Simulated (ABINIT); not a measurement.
# Mg2Si (Fm-3m): G0W0 with ABINIT, start to end

Aim: the G0W0 gap of Mg2Si (Fm-3m) on PBE, step by step.

Calculated with ABINIT 10.8.3; PBE and many-body steps on it, plane waves.

### 1. Set-up

Symmetry: Fm-3m, No. 225, cubic system. The conventional cell has a = 6.350 Å, b = 6.350 Å, c = 6.350 Å, α = 90.00°, β = 90.00°, γ = 90.00°. Nearest to Mg lie 4 Si at 2.75 Å. Nearest to Si lie 8 Mg at 2.75 Å. Farther neighbours are not listed.

Structure file:

```cif
data_structure
_symmetry_space_group_name_H-M 'P 1'
_symmetry_Int_Tables_number 1
_cell_length_a 4.4901
_cell_length_b 4.4901
_cell_length_c 4.4901
_cell_angle_alpha 60.000
_cell_angle_beta 60.000
_cell_angle_gamma 60.000
_cell_volume 64.01
loop_
_atom_site_label
_atom_site_type_symbol
_atom_site_fract_x
_atom_site_fract_y
_atom_site_fract_z
_atom_site_occupancy
Mg1 Mg 0.25000 0.25000 0.25000 1
Mg2 Mg 0.75000 0.75000 0.75000 1
Si3 Si 0.00000 0.00000 0.00000 1
```

The cell and positions come from the Crystallography Open Database and are kept as given unless a step says otherwise.

### 2. Ground state

This step: ABINIT 10.8.3; DFT, PBE, plane waves, norm-conserving pseudopotentials.

The ground-state density comes first.

File run.abi:

```
acell 3*1.0 Angstrom
rprim 
  -0.000000000000 3.175000000000 3.175000000000
  3.175000000000 -0.000000000000 3.175000000000
  3.175000000000 3.175000000000 -0.000000000000
ntypat 2
znucl 12 14
natom 3
typat 1 1 2
xred 
  0.250000000000 0.250000000000 0.250000000000
  0.750000000000 0.750000000000 0.750000000000
  0.000000000000 0.000000000000 0.000000000000
pp_dirpath "pseudos"
pseudos "Mg.upf, Si.upf"
ecut 38
ngkpt 6 6 6
nshiftk 1
shiftk 0 0 0
kptopt 1
chksymbreak 0
nband 17
occopt 1
tolvrs 1e-10
nstep 60
prtwf 0
optforces 0
optstress 0
indata_prefix "in"
outdata_prefix "out"
tmpdata_prefix "tmp"
```

Launch:

```
> OMP_NUM_THREADS=1 mpirun -n 4 abinit run.abi > log
```

Numbers of over 12 decimals in the logs are rounded to 6 here.

The log of the run:

```text
.Version 10.8.3 of ABINIT. v10.8.2 released Aug 2026.

 Symmetries : space group Fm -3 m (#225); Bravais cF (face-center cubic)
================================================================================
 Values of the parameters that define the memory need of the present run
     intxc =       0    ionmov =       0      iscf =       7    lmnmax =       6
     lnmax =       6     mgfft =      48  mpssoang =       3    mqgrid =    3001
     natom =       3  nloc_mem =       1    nspden =       1   nspinor =       1
    nsppol =       1      nsym =      48    n1xccc =    2501    ntypat =       2
    occopt =       1   xclevel =       2
-    mband =          17        mffmem =           1         mkmem =           4
       mpw =        4852          nfft =      110592          nkpt =          16
================================================================================
  Rough estimation (10% accuracy) of disk space for files :
================================================================================

--------------------------------------------------------------------------------
------------- Echo of variables that govern the present computation ------------
--------------------------------------------------------------------------------
 -outvars: echo values of preprocessed input variables --------
            acell      1.8897261259E+00  1.8897261259E+00  1.8897261259E+00 Bohr

      chksymbreak           0
             ecut      3.80000000E+01 Hartree
-          fftalg         312

              ixc     -101130
              kpt      0.00000000E+00  0.00000000E+00  0.00000000E+00
                       1.66666667E-01  0.00000000E+00  0.00000000E+00
                       3.33333333E-01  0.00000000E+00  0.00000000E+00
                       5.00000000E-01  0.00000000E+00  0.00000000E+00
                       1.66666667E-01  1.66666667E-01  0.00000000E+00
                       3.33333333E-01  1.66666667E-01  0.00000000E+00
                       5.00000000E-01  1.66666667E-01  0.00000000E+00
                      -3.33333333E-01  1.66666667E-01  0.00000000E+00
                      -1.66666667E-01  1.66666667E-01  0.00000000E+00
   [... 5 further rows ...]
                      -3.33333333E-01  3.33333333E-01  1.66666667E-01
                      -3.33333333E-01  5.00000000E-01  1.66666667E-01
         kptrlatt        6    0    0      0    6    0      0    0    6
          kptrlen      5.09106738E+01
P           mkmem           4
            natom           3
            nband          17
            ngfft          48      48      48
             nkpt          16
            nstep          60
             nsym          48
           ntypat           2
              occ      2.000000  2.000000  2.000000  2.000000  2.000000  2.000000
                       2.000000  2.000000  2.000000  2.000000  2.000000  2.000000
                       0.000000  0.000000  0.000000  0.000000  0.000000
        optforces           0
        optstress           0
            prtwf           0
            rprim     -0.0000000000E+00  3.1750000000E+00  3.1750000000E+00
[...]
spgroup         225

           tolvrs      1.00000000E-10

             xred      2.5000000000E-01  2.5000000000E-01  2.5000000000E-01
[...]
znucl       12.00000   14.00000

================================================================================

 chkinp: Checking input parameters for consistency.

================================================================================
== DATASET  1 ==================================================================
-   mpi_nproc: 4, omp_nthreads: 1 (-1 if OMP is not activated)

--- !DatasetInfo
iteration_state: {dtset: 1, }
dimensions: {natom: 3, nkpt: 16, mband: 17, nsppol: 1, nspinor: 1, nspden: 1, mpw: 4852, }
cutoff_energies: {ecut:  38.0, pawecutdg:  -1.0, }
electrons: {nelect:   2.40000000E+01, charge:   0.00000000E+00, occopt:   1.00000000E+00, tsmear:   1.00000000E-02, }

 Real(R)+Recip(G) space primitive vectors, cartesian coordinates (Bohr,Bohr^-1):
 R(1)=  0.0000000  5.9998804  5.9998804  G(1)= -0.0833350  0.0833350  0.0833350
 R(2)=  5.9998804  0.0000000  5.9998804  G(2)=  0.0833350 -0.0833350  0.0833350
 R(3)=  5.9998804  5.9998804  0.0000000  G(3)=  0.0833350  0.0833350 -0.0833350
 Unit cell volume ucvol=  4.3197418E+02 bohr^3
 Angles (23,13,12)=  6.00000000E+01  6.00000000E+01  6.00000000E+01 degrees

 getcut: wavevector=  0.0000  0.0000  0.0000  ngfft=  48  48  48
         ecut(hartree)=     38.000   => boxcut(ratio)=   2.03858

--- Pseudopotential description ------------------------------------------------
- Mg Generated using ONCVPSP code by D. R. Hamann
- 12.00000  10.00000  171031                  znucl, zion, pspdat
12 -101130 1 -1 1510                          pspcod,pspxc,lmax,lloc,mmax
     nproj     2     2     0
  pspatm : epsatm=    9.22893308
         --- l  ekb(1:nproj) -->
[...]
pspatm: atomic psp has been read  and splines computed

- Si Generated using ONCVPSP code by D. R. Hamann
- 14.00000   4.00000  171031                  znucl, zion, pspdat
12 -101130 2 -1 1510                          pspcod,pspxc,lmax,lloc,mmax
     nproj     2     2     2
  pspatm : epsatm=    9.34321561
         --- l  ekb(1:nproj) -->
[...]
pspatm: atomic psp has been read  and splines computed

   6.67225963E+02                                ecore*ucvol(ha*bohr**3)
--------------------------------------------------------------------------------

_setup2: Arith. and geom. avg. npw (full set) are    4834.755    4834.745

================================================================================

--- !BeginCycle
iteration_state: {dtset: 1, }
solver: {iscf: 7, nstep: 60, nline: 4, wfoptalg: 0, }
tolerances: {tolvrs: 1.00E-10, }

     iter   Etot(hartree)      deltaE(h)  residm     vres2
 ETOT  1  -122.95561708975    -1.230E+02 2.446E-01 2.192E+02
 ETOT  2  -123.03980358774    -8.419E-02 4.649E-03 2.455E+00
 ETOT  3  -123.04006110809    -2.575E-04 9.601E-04 7.374E-02
 ETOT  4  -123.04006924573    -8.138E-06 4.068E-04 6.448E-03
 ETOT  5  -123.04007080526    -1.560E-06 9.430E-05 3.578E-04
 ETOT  6  -123.04007083043    -2.517E-08 1.900E-04 2.464E-05
 ETOT  7  -123.04007083137    -9.430E-10 2.941E-05 7.412E-07
 ETOT  8  -123.04007083139    -2.110E-11 5.923E-05 6.525E-09
 ETOT  9  -123.04007083140    -5.130E-12 8.535E-06 5.730E-11

 At SCF step    9       vres2   =  5.73E-11 < tolvrs=  1.00E-10 =>converged.

--- !ResultsGS
iteration_state: {dtset: 1, }
comment   : Summary of ground state results
lattice_vectors:
- [ -0.0000000,   5.9998804,   5.9998804, ]
- [  5.9998804,  -0.0000000,   5.9998804, ]
- [  5.9998804,   5.9998804,  -0.0000000, ]
lattice_lengths: [   8.48511,    8.48511,    8.48511, ]
lattice_angles: [ 60.000,  60.000,  60.000, ] # degrees, (23, 13, 12)
lattice_volume:   4.3197418E+02
convergence: {deltae: -5.130E-12, res2:  5.730E-11, residm:  8.535E-06, diffor:  0.000E+00, }
etotal    :  -1.23040071E+02
entropy   :   0.00000000E+00
fermie    :   1.51128634E-01
cartesian_stress_tensor: null
pressure_GPa: null
xred      :
- [  2.5000E-01,   2.5000E-01,   2.5000E-01, Mg]
- [  7.5000E-01,   7.5000E-01,   7.5000E-01, Mg]
- [  0.0000E+00,   0.0000E+00,   0.0000E+00, Si]
cartesian_forces: null
force_length_stats: {min: null, max: null, mean: null, }

 Integrated electronic density in atomic spheres:
 ------------------------------------------------
 Atom  Sphere_radius  Integrated_density
[...]
2        2.00000          8.29903553
    3        2.00000          1.73912541
================================================================================

 ----iterations are completed or convergence reached----

 Mean square residual over all n,k,spin=   80.745E-09; max=  85.352E-07
 reduced coordinates (array xred) for    3 atoms
       0.250000000000      0.250000000000      0.250000000000
       0.750000000000      0.750000000000      0.750000000000
       0.000000000000      0.000000000000      0.000000000000
 rms dE/dt=  0.0000E+00; max dE/dt=  0.0000E+00; dE/dt below (all hartree)
    1       0.000000000000      0.000000000000      0.000000000000
    2       0.000000000000      0.000000000000      0.000000000000
    3       0.000000000000      0.000000000000      0.000000000000

 cartesian coordinates (angstrom) at end:
    1      1.587500     1.587500     1.587500
    2      4.762500     4.762500     4.762500
    3      0.000000     0.000000     0.000000
 length scales=  1.889726125908  1.889726125908  1.889726125908 bohr
              =  1.000000000000  1.000000000000  1.000000000000 angstroms
 prteigrs : about to open file out_EIG
 Fermi (or HOMO) energy (hartree) =   0.15113   Average Vxc (hartree)=  -0.32806
 Eigenvalues (hartree) for nkpt=  16  k points:
 kpt#   1, nband= 17, wtk=  0.00463, kpt=  0.0000  0.0000  0.0000 (reduced coord)
  -2.64100   -2.64089   -1.42005   -1.42005   -1.42005   -1.41952   -1.41952   -1.41952
  -0.18403    0.15113    0.15113    0.15113    0.21953    0.24535    0.24535    0.24535
   0.35959
 prteigrs : prtvol=0 or 1, do not print more k-points.

--- !EnergyTerms
iteration_state     : {dtset: 1, }
comment             : Components of total free energy in Hartree
kinetic             :  6.94273588482944E+01
hartree             :  4.62183647429203E+01
xc                  : -1.74090552035716E+01
Ewald energy        : -5.56922155105873E+01
psp_core            :  1.54459686978401E+00
local_psp           : -1.31589280604724E+02
non_local_psp       : -3.55398399735147E+01
total_energy        : -1.23040070831399E+02
total_energy_eV     : -3.34809089112606E+03
band_energy         : -2.74835027617160E+01

== END DATASET(S) ==============================================================
================================================================================

 -outvars: echo values of variables after computation  --------
           etotal     -1.2304007083E+02
            nband          17
             nkpt          16
          spgroup         225
 [... the other variables as echoed above ...]

 Calculation completed.
```

It took 11 s on 4 MPI ranks of Arm Neoverse V1, shared host; peak memory 0.34 GiB.

Numbers from this step:

```yaml
total_energy: -3348.0909 eV
gap: 0.2027 eV
k_of_the_valence_top: 0, 0, 0
k_of_the_conduction_bottom: 0.5, 0.5, 0
least_direct_gap: 1.861 eV
```

The gap is indirect, with the least direct gap 1.66 eV higher.

(Continued in part 2 of 3.)

[Paths, hosts, dates, memory and timing lines, banners, echoed tables and standing remarks are left out of the program output.]

[Logs are printed without paths, hosts, clocks, repeated set-up lines and the standing remarks that a program may print on its own settings, such as how far it seeks lower states.]

[Runs of the session that timed out or met a known fault of the program may be left out.]

[Hosts, paths, dates, database ids (printed as entryN), source tags and the programs' standing remarks are cut or masked in the printed files.]

[G0W0 gaps are taken among the corrected bands and points alone; a level outside them can change the order at an edge.]

[Where the unnamed code stands beside ABINIT at settings called matched, ABINIT's density can come from a denser mesh and the files from another edition; pairs whose starting gaps differed by over 0.03 eV were left out, so agreement reads better than it is.]
